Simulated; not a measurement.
# Bands by layer and vacuum level of bilayer Zn2In2S5, part 3 of 3

Aim: the bands that angle-resolved photoemission would see on bilayer Zn2In2S5, and the vacuum level.

DFT, PBEsol, plane-wave PAW, default files, scalar-relativistic (the session's first sound run).

So far, work function, upper face (eV): step 3 (relaxation) 3.81.

### Step 4. Bands by layer (continued)

Shapes are the site's partial DOS without matrix elements, which overweights lines from ligand s bands. Emission peaks, by row:

```
               line  energy (eV)  height (%)
           S K-beta           -4         100
           S K-beta        -1.85       87.82
S K-beta, E along x         -3.5       100.7
S K-beta, E along x        -1.85       95.06
S K-beta, E along y         -3.5       100.7
S K-beta, E along y        -1.85       95.06
S K-beta, E along z        -4.15       104.2
S K-beta, E along z         -1.9       73.38
S K-beta, E along z        -0.95       79.75
S K-beta, E along z         -0.2        67.6
             S L2,3       -13.65       92.02
             S L2,3       -11.75         100
             S L2,3         -7.5       7.913
             S L2,3        -5.75       10.97
             S L2,3           -5       11.09
         Zn L-alpha         -7.7       82.65
         Zn L-alpha         -5.9         100
```

Recipe: projected DOS times atomic cross section and asymmetry factor (unpolarised light, 45° from the beam), occupied states only, Fermi edge at 77 K, a Lorentzian width of 0.1 eV growing by 0.05 eV per eV of binding energy, and a resolution of 0.2 eV. Each atom is damped by exp[−depth/(λ cos θ)], θ = 0° from the normal, λ from the universal curve. Curves are cut 10 eV under the photon energy, above any shell that the free atom's threshold puts out of reach, or at the lower edge of the window: 10.8 eV at 21.2 eV, 18.8 eV at 100 eV, 18.8 eV at 900 eV, 18.8 eV at 1486.7 eV and 18.8 eV at 5950 eV. A star in tables and legends marks shells that hold the states left over by the projection (0.7 % of the filled ones), a stand-in for orbitals that the files don't project on. Matrix elements of the solid and inelastic losses aren't modelled, nor non-dipole terms, which matter above 3 keV.

Share of each shell in the spectrum's area (%), by photon energy:

```
shell  21.2 eV  100 eV  900 eV  1486.7 eV  5950 eV
 S 3s      0.0     6.2     5.8        7.7     18.2
 S 3p     76.5    20.4     7.0        6.3      4.7
In 5s      0.1     0.4     0.6        0.9      4.5
In 5p      2.5     0.2     0.5        0.7      2.4
In 4d      0.0    19.7    60.0       64.5     60.5
Zn 4s      0.0     0.1     0.3        0.5      1.9
Zn 3d     20.7    52.9    25.8       19.4      7.8
```

Regions along c: top from 33.0 to 39.3 Å, middle from 19.3 to 24.0 Å, bottom from 4.0 to 9.8 Å.

The largest force component on a free atom is 0.101 eV/Å. The relaxation held a dispersion term that this run leaves out, so the two needn't agree; the term doesn't enter the levels. The work function differs by 0.05 eV from that of the relaxation's coarser mesh, a measure of the mesh error. At the Fermi level the DOS is 7.40 states/eV a cell, and on the broadened curves S 3p holds 83 % of the total there.

### Step 5. With spin–orbit coupling

This step: DFT, PBEsol, plane-wave PAW, default files, with spin-orbit coupling.

Spin–orbit coupling splits and shifts levels of heavy atoms, so the bands are solved again with spinors.

File input.yaml:

```yaml
crystal:
  lattice:
    - [3.8500000002, 0.0, 0.0]
    - [-1.9250000001, 3.3341978048, 0.0]
    - [0.0, 0.0, 42.8545399999]
  atoms:
    - { symbol: S, position: [0.6666666667, 0.3333333333, 0.8241391273] }
    - { symbol: In, position: [0.0, 0.0, 0.7980444332] }
    - { symbol: S, position: [0.0, 0.0, 0.7403120975] }
    - { symbol: Zn, position: [0.6666666667, 0.3333333333, 0.7208521629] }
    - { symbol: S, position: [0.6666666667, 0.3333333333, 0.6693394528] }
    - { symbol: In, position: [0.3333333333, 0.6666666667, 0.6350125031] }
    - { symbol: S, position: [0.0, 0.0, 0.6053639247] }
    - { symbol: Zn, position: [0.0, 0.0, 0.5486720305] }
    - { symbol: S, position: [0.3333333333, 0.6666666667, 0.5347393492] }
    - { symbol: S, position: [0.0, 0.0, 0.4746727657] }
    - { symbol: In, position: [0.3333333333, 0.6666666667, 0.4504577575] }
    - { symbol: S, position: [0.3333333333, 0.6666666667, 0.3929001918] }
    - { symbol: Zn, position: [0.0, 0.0, 0.3736508417] }
    - { symbol: S, position: [0.0, 0.0, 0.3221033593] }
    - { symbol: In, position: [0.6666666667, 0.3333333333, 0.2878067011] }
    - { symbol: S, position: [0.3333333333, 0.6666666667, 0.2580755669] }
    - { symbol: Zn, position: [0.3333333333, 0.6666666667, 0.200706594] }
    - { symbol: S, position: [0.6666666667, 0.3333333333, 0.1876243159] }
kpoints:
  mp_grid: { grid: [12, 12, 1] }
  band_path:
    path:
      - [0.3333333333333, 0.3333333333333, 0.0]
      - [0.0, 0.0, 0.0]
      - [0.5, 0.0, 0.0]
      - [0.3333333333333, 0.3333333333333, 0.0]
    npoints: 20
scf:
  occupations: { method: fermi_dirac, width: 0.02 }
  n_extra_bands: 42
hamiltonian:
  xc: pbesol
  pseudopotentials: { kind: paw_fr }
output:
  forces: true
  write_potential: true
  volumetric_format: []
  fatbands: true
efield:
  axis: 3
  dipole_correction: true
magnetization:
  noncollinear: true
  spin_orbit: true
```

Started as:

```
dft run input.yaml --threads 4 --pin off --max-ram 14336MiB --backend cpu --events-out ev --progress --plain --runs-dir out
```

Elapsed: 40 min, on 4 threads of Arm Neoverse V2, shared host; peak memory 9.3 GiB.

Numbers from this step:

```yaml
free_energy: -44092.6304 eV
energy_at_zero_smearing: -44092.6259 eV
smearing_term_ts: 0.008986 eV
fermi_energy: 3.572 eV
work_function_upper_face: 3.758 eV
work_function_lower_face: 6.985 eV
```

Electronic bands along the path, in eV, zero at the Fermi level; # counts the bands kept:

```
  point    #47    #48    #49    #50   #51   #52   #53   #54
      K  -1.03  -1.03  -0.12  -0.12  0.80  0.82  1.06  1.12
halfway  -0.74  -0.73  -0.03  -0.02  0.51  0.53  1.49  1.51
      Γ  -0.30  -0.30   0.26   0.26  0.29  0.29  0.33  0.33
halfway  -0.32  -0.32  -0.10  -0.09  0.22  0.25  1.16  1.18
      M  -0.67  -0.67  -0.13  -0.13  0.01  0.01  0.47  0.47
halfway  -1.01  -1.01  -0.10  -0.09  0.48  0.51  1.05  1.07
      K  -1.03  -1.03  -0.12  -0.12  0.80  0.82  1.06  1.12
```

Of the projections kept (layer 1, layer 2, layer 3, remaining atoms, not projected), the largest for each band there; the rest of the weight can lie on other orbitals:

```
point                   #47                   #48                   #49                   #50                   #51                   #52                   #53                   #54
    K  remaining atoms 0.97  remaining atoms 0.97  remaining atoms 0.98  remaining atoms 0.98          layer 2 0.51          layer 2 0.51          layer 2 0.41          layer 2 0.40
    Γ  remaining atoms 0.97  remaining atoms 0.97  remaining atoms 0.67  remaining atoms 0.67  remaining atoms 0.96  remaining atoms 0.96  remaining atoms 0.97  remaining atoms 0.97
    M  remaining atoms 0.99  remaining atoms 0.99  remaining atoms 0.98  remaining atoms 0.98          layer 2 0.45          layer 2 0.45          layer 2 0.47          layer 2 0.47
    K  remaining atoms 0.97  remaining atoms 0.97  remaining atoms 0.98  remaining atoms 0.98          layer 2 0.51          layer 2 0.51          layer 2 0.41          layer 2 0.40
```

Side by side:

```
                      quantity  this run  base run  difference
work function, upper face (eV)    3.7576    3.7601    -0.00250
work function, lower face (eV)     6.985    6.9861    -0.00110
```

Of the bands kept, 3 cross the Fermi level on this path (spinor bands, one electron each).

### Step 6. A slab without images along the normal

This step: DFT, PBEsol, plane-wave PAW, default files, scalar-relativistic.

Cutting the Coulomb interaction along the normal removes the images by another route.

input.yaml, as its differences from that of step 5:

```diff
@@ -24,17 +24,11 @@
     - { symbol: S, position: [0.6666666667, 0.3333333333, 0.1876243159] }
+  periodic: [true, true, false]
 kpoints:
   mp_grid: { grid: [12, 12, 1] }
-  band_path:
-    path:
-      - [0.3333333333333, 0.3333333333333, 0.0]
-      - [0.0, 0.0, 0.0]
-      - [0.5, 0.0, 0.0]
-      - [0.3333333333333, 0.3333333333333, 0.0]
-    npoints: 20
 scf:
   occupations: { method: fermi_dirac, width: 0.02 }
-  n_extra_bands: 42
+  n_extra_bands: 21
 hamiltonian:
   xc: pbesol
-  pseudopotentials: { kind: paw_fr }
+  pseudopotentials: { kind: paw }
 output:
@@ -43,8 +37,11 @@
   volumetric_format: []
-  fatbands: true
-efield:
-  axis: 3
-  dipole_correction: true
-magnetization:
-  noncollinear: true
-  spin_orbit: true
+  dos:
+    projected:
+      site_lists:
+        layer_1: [0]
+        layer_2: [1]
+        layer_3: [2]
+        other_layers: [3, 4, 5, 6, 7, 8, 9, 10, 11, 12, 13, 14, 15, 16, 17]
+    de: 0.05
+    e_range: [-30, 12]
+    method: { smearing: { sigma: 0.12, scheme: gaussian } }
```

Elapsed: 2.2 min, on 4 threads; peak memory 3.1 GiB; 8.9 min of CPU time.

Numbers from this step:

```yaml
free_energy: -44084.8205 eV
energy_at_zero_smearing: -44084.8160 eV
smearing_term_ts: 0.009108 eV
fermi_energy: -5.373 eV
work_function_upper_face: 3.705 eV
work_function_lower_face: 7.041 eV
```

Simulated valence spectra by photon energy, shown to 13 eV, since a deeper line would dwarf them at some energies; the 100 % can be that line's tail at the edge; this run's widths, added to any smearing of the DOS itself: Gaussian 0.45 eV, Lorentzian 0.1 eV. Table of intensity by binding energy, zero at the Fermi level; values in % of the maximum within 13 eV:

```
binding energy (eV)  21.2 eV  100 eV  1486.7 eV  8047.8 eV  9251.7 eV
               -1.0    0.416   0.291      0.322      0.307      0.299
               -0.5     1.14   0.695      0.715      0.794      0.786
                0.0     12.0    6.61       6.46       8.07       8.07
                0.5     14.4    7.36       7.88       8.49       8.38
                1.0     25.6    10.5       12.8       10.6       10.1
                1.5     27.1    11.0       13.5       10.4       9.82
                2.0     29.7    12.3       15.0       13.0       12.4
                2.5     28.5    12.6       15.0       15.6       15.1
                3.0     37.4    19.3       18.3       20.1       19.7
                3.5     54.6    33.8       23.2       24.3       23.7
                4.0     90.2    70.0       31.5       30.9       30.2
                4.5     81.1    65.3       30.8       34.1       33.7
                5.0     55.1    50.9       35.1       37.0       36.8
                5.5     53.3    90.8       82.1       48.2       46.6
                6.0     37.7    92.8       97.8       57.9       56.6
                6.5     23.0    46.5       51.6       46.4       47.0
                7.0     20.7    29.7       31.8       43.6       45.1
                7.5     29.3    77.4       79.0       57.8       57.6
                8.0     23.1    66.6       66.8       40.6       39.9
                8.5     20.9    59.3       59.4       26.6       25.2
                9.0     2.91    7.27       7.52       4.14       3.97
                9.5    0.573    1.46       2.00       1.75       1.70
               10.0    0.339   0.943       1.73       2.05       2.00
               10.5    0.240    1.00       2.90       5.43       5.38
               11.0        -    4.24       19.4       49.4       49.5
               11.5        -    7.49       38.6       95.9       95.9
               12.0        -    7.53       39.6       97.0       96.9
               12.5        -    6.06       32.6       75.5       75.2
```

The planar mean, electrostatic potential oscillates, so the rows of the table below give means over windows of 2 Å about each position, cut where the curve ends. Its maxima inside the range that stand out by 2 % of the span (Å: eV): 9.9: 4.40, 14.8: 2.70, 18.0: 1.35, 21.8: 4.13, 24.7: 3.56, 29.6: 1.79, 32.8: 0.642. Its minima: 8.4: -9.41, 12.2: -7.60, 16.5: -9.47, 19.7: -10.8, 23.2: -9.75, 27.3: -8.38, 31.3: -10.5, 34.8: -10.4.

From the Fermi level. Planar mean, electrostatic potential against z; means over each step:

```
z (Å)  planar mean, electrostatic potential (eV)
    0                                       7.04
    2                                       7.04
    4                                       7.04
    6                                       6.73
    8                                      -3.78
   10                                       1.16
   12                                      -6.18
   14                                      -1.85
   16                                      -5.33
   18                                      -2.21
   20                                      -7.71
   22                                      0.140
   24                                      -2.45
   26                                      -4.26
   28                                      -5.83
   30                                      -2.11
   32                                      -5.20
   34                                      -7.25
   36                                      -1.92
   38                                       3.66
   40                                       3.70
   42                                       3.70
   44                                       3.70
   46                                       3.70
   48                                       3.70
   50                                       3.70
   52                                       3.70
   54                                       3.70
   56                                       3.70
   58                                       3.70
   60                                       4.10
   62                                       6.88
   64                                       7.04
   66                                       7.04
   68                                       7.04
   70                                       7.04
   72                                       7.04
   74                                       7.04
   76                                       7.04
   78                                       7.04
```

Spectra as before, but with a recipe of its own (widths, and in some runs the light), which changes peak heights and what is resolved: Gaussian 0.45 eV, Lorentzian 0.1 eV plus 0 times the binding energy, linear light, analyser at 0°, emission 45° from the normal, Fermi edge at 20 K; some photon energies differ too.

Side by side:

```
                               quantity  this run  base run  difference
         work function, upper face (eV)    3.7047    3.7601     -0.0554
         work function, lower face (eV)     7.041    6.9861      0.0549
DOS at the Fermi level (states/eV/cell)    7.4018    7.4019     -1.0e-4
```

The two runs differ clearly in the work function, upper face: 3.70 eV against 3.76 eV.

The work function move by 0.06 eV at most against the base run.

### Step 7. Constant-energy maps

Analysers record intensity over the zone at fixed energy, so the same weights are taken on a square grid of wave vectors.

input.yaml, as its differences from that of step 6:

```diff
@@ -24,3 +24,2 @@
     - { symbol: S, position: [0.6666666667, 0.3333333333, 0.1876243159] }
-  periodic: [true, true, false]
 kpoints:
@@ -37,11 +36,21 @@
   volumetric_format: []
-  dos:
-    projected:
-      site_lists:
-        layer_1: [0]
-        layer_2: [1]
-        layer_3: [2]
-        other_layers: [3, 4, 5, 6, 7, 8, 9, 10, 11, 12, 13, 14, 15, 16, 17]
-    de: 0.05
-    e_range: [-30, 12]
-    method: { smearing: { sigma: 0.12, scheme: gaussian } }
+  eigenstates:
+    kpoints:
+      - [0.2843121, -0.26196, 0.0]
+      - [0.3439527, -0.2917803, 0.0]
+      - [0.4035934, -0.3216006, 0.0]
+      - [0.463234, -0.351421, 0.0]
+      - [-0.4771253, -0.3812413, 0.0]
+      - [-0.4174846, -0.4110616, 0.0]
+      # [... 162 more points ...]
+      - [-0.0596407, 0.0298203, 0.0]
+      - [0.0, 0.0, 0.0]
+    e_range: [-3.0, 1.5]
+    unfold:
+      supercell_matrix: [[1, 0, 0], [0, 1, 0], [0, 0, 1]]
+      layers:
+        axis: 3
+        edges: [0.094286, 0.229391, 0.450919, 0.560844, 0.769177, 0.917476]
+efield:
+  axis: 3
+  dipole_correction: true
```

The job ended after 8.5 min (4 threads; peak memory 4.7 GiB).

This step gave:

```yaml
fermi_energy: 3.571 eV
work_function_upper_face: 3.760 eV
work_function_lower_face: 6.986 eV
```

A(k, E = -0.30 eV), top over kx and ky. Zero: Fermi level; centre [0, 0, 0]; axes [1, 0, 0], [0, 1, 0].

Ten even steps from '_' (0.05 eV⁻¹) to '@' (1.18 eV⁻¹):
```
______________________......______________________
______________________..::..______________________
______________________..--..______________________
______________________..::..______________________
______________________..::..______________________
__....________________......________________....__
__....::..______________..______________..::....__
__....::::..__________________________..::::....__
____....::::..________......________..::::....____
________........____..::==::..____........________
________________....==@@@@@@==....________________
__________________--@@==::==@@--__________________
__________________--@@::..::@@--__________________
__________________--@@==::==@@--__________________
________________....==@@@@@@==....________________
________........____..::==::..____........________
____....::::..________......________..::::....____
__....::::..__________________________..::::....__
__....::..______________..______________..::....__
__....________________......________________....__
______________________..::..______________________
______________________..::..______________________
______________________..--..______________________
______________________..::..______________________
______________________......______________________
```
Columns: kx (Å⁻¹) from -1.17 to 1.17; rows upwards: ky (Å⁻¹) from -1.17 to 1.17.

A(k, E = -0.80 eV), top over kx and ky. Zero: Fermi level; centre [0, 0, 0]; axes [1, 0, 0], [0, 1, 0].

Values in eV⁻¹, 12 rows by 16 columns, each cell a mean:
```
0.05 0.05 0.04 0.04 0.03 0.03 0.04 0.07 0.07 0.04 0.03 0.03 0.04 0.04 0.05 0.05
0.04 0.03 0.03 0.03 0.03 0.03 0.05 0.08 0.08 0.05 0.03 0.03 0.03 0.03 0.03 0.04
0.06 0.06 0.05 0.04 0.03 0.03 0.04 0.07 0.07 0.04 0.03 0.03 0.04 0.05 0.06 0.06
0.05 0.07 0.08 0.07 0.05 0.03 0.03 0.05 0.05 0.03 0.03 0.05 0.07 0.08 0.07 0.05
0.04 0.05 0.06 0.07 0.06 0.05 0.06 0.10 0.10 0.06 0.05 0.06 0.07 0.06 0.05 0.04
0.03 0.03 0.04 0.04 0.04 0.06 0.15 0.49 0.49 0.15 0.06 0.04 0.04 0.04 0.03 0.03
0.03 0.03 0.04 0.04 0.04 0.06 0.15 0.49 0.49 0.15 0.06 0.04 0.04 0.04 0.03 0.03
0.04 0.05 0.06 0.07 0.06 0.05 0.06 0.10 0.10 0.06 0.05 0.06 0.07 0.06 0.05 0.04
0.05 0.07 0.08 0.07 0.05 0.03 0.03 0.05 0.05 0.03 0.03 0.05 0.07 0.08 0.07 0.05
0.06 0.06 0.05 0.04 0.03 0.03 0.04 0.07 0.07 0.04 0.03 0.03 0.04 0.05 0.06 0.06
0.04 0.03 0.03 0.03 0.03 0.03 0.05 0.08 0.08 0.05 0.03 0.03 0.03 0.03 0.03 0.04
0.05 0.05 0.04 0.04 0.03 0.03 0.04 0.07 0.07 0.04 0.03 0.03 0.04 0.04 0.05 0.05
```
Columns: kx (Å⁻¹) from -1.17 to 1.17; rows upwards: ky (Å⁻¹) from -1.17 to 1.17.

Levels are drawn here with a half width of 0.2 eV, so heights of A(k,E) don't compare between steps with other widths.

In the map at -0.30 eV the intensity peaks 0.22 Å⁻¹ from the map's centre (the map runs past the first zone), and 8 % of the points pass 30 % of that peak; the grid step of 0.10 Å⁻¹ is coarse against sharp contours.

### Step 8. Spin texture

This step: DFT, PBEsol, plane-wave PAW, default files, with spin-orbit coupling.

With spinors each state has a spin direction, which spin-resolved photoemission measures; a small grid round the zone centre shows its winding.

input.yaml, the sections that differ from step 7:

```yaml
kpoints:
  mp_grid: { grid: [12, 12, 1] }
  band_path:
    path:
      - [-0.1531866, -0.0560702, 0.0]
      - [-0.11489, -0.0752185, 0.0]
      - [-0.0765933, -0.0943669, 0.0]
      - [-0.0382967, -0.1135152, 0.0]
      - [0.0, -0.1326635, 0.0]
      - [0.0382967, -0.1518118, 0.0]
      # [... 73 more points ...]
      - [0.11489, 0.0752185, 0.0]
      - [0.1531866, 0.0560702, 0.0]
    npoints: 1
scf:
  occupations: { method: fermi_dirac, width: 0.02 }
  n_extra_bands: 42
hamiltonian:
  xc: pbesol
  pseudopotentials: { kind: paw_fr }
output:
  forces: true
  write_potential: true
  volumetric_format: []
  fatbands: true
magnetization:
  noncollinear: true
  spin_orbit: true
# crystal, efield: as in step 7
```

Run time: 33 min. Hardware: 4 threads; peak memory 11 GiB.

The run was cut off at the time limit after its SCF cycle had converged; no result of it is taken.

### Step 9. Outcome

```yaml
work_function: 3.76 eV (other face 6.99 eV)
```

**Reading.** The Fermi level of bilayer Zn2In2S5 lies 3.76 eV (other face 6.99 eV) below the vacuum. At 21.2 eV the valence spectrum has its highest listed peaks within 10.4 eV at 1.9 eV (S 3p), 2.4 eV (S 3p), 4.2 eV (S 3p), 5.6 eV (S 3p) and 7.6 eV (Zn 3d). At 1486.7 eV the valence spectrum has its highest listed peaks within 13 eV at 4.2 eV (S 3p), 5.9 eV (Zn 3d), 7.6 eV (Zn 3d) and 8.2 eV (Zn 3d), and the deeper In 4d line at 16.3 eV is higher still (without the spin–orbit splitting that a measurement shows). The shell named is the one with most of the intensity, cross sections included, not always the one with most states there. In the main run, from 1486.7 eV towards hard X-rays the S 3s share grows by 11 points, as its cross section falls more slowly with photon energy than those of the shells it gains on. With spin-orbit coupling on, the work function stays within 0.02 eV. With Coulomb interaction cut along the normal, the work function moves from 3.76 to 3.70 eV. The in-plane lattice is the parent's, not this functional's own. Semilocal functionals put filled localised shells such as In 4d too near the top of the filled states.

[Logs are printed without paths, hosts, clocks, repeated set-up lines and the standing remarks that a program may print on its own settings, such as how far it seeks lower states.]

[Hosts, paths, dates, database ids (printed as entryN), source tags and the programs' standing remarks are cut or masked in the printed files.]

[Maps of the electrostatic potential energy from the program leave out the sawtooth potential of an applied field or a dipole correction, so their vacuum need not be flat; work functions include it.]
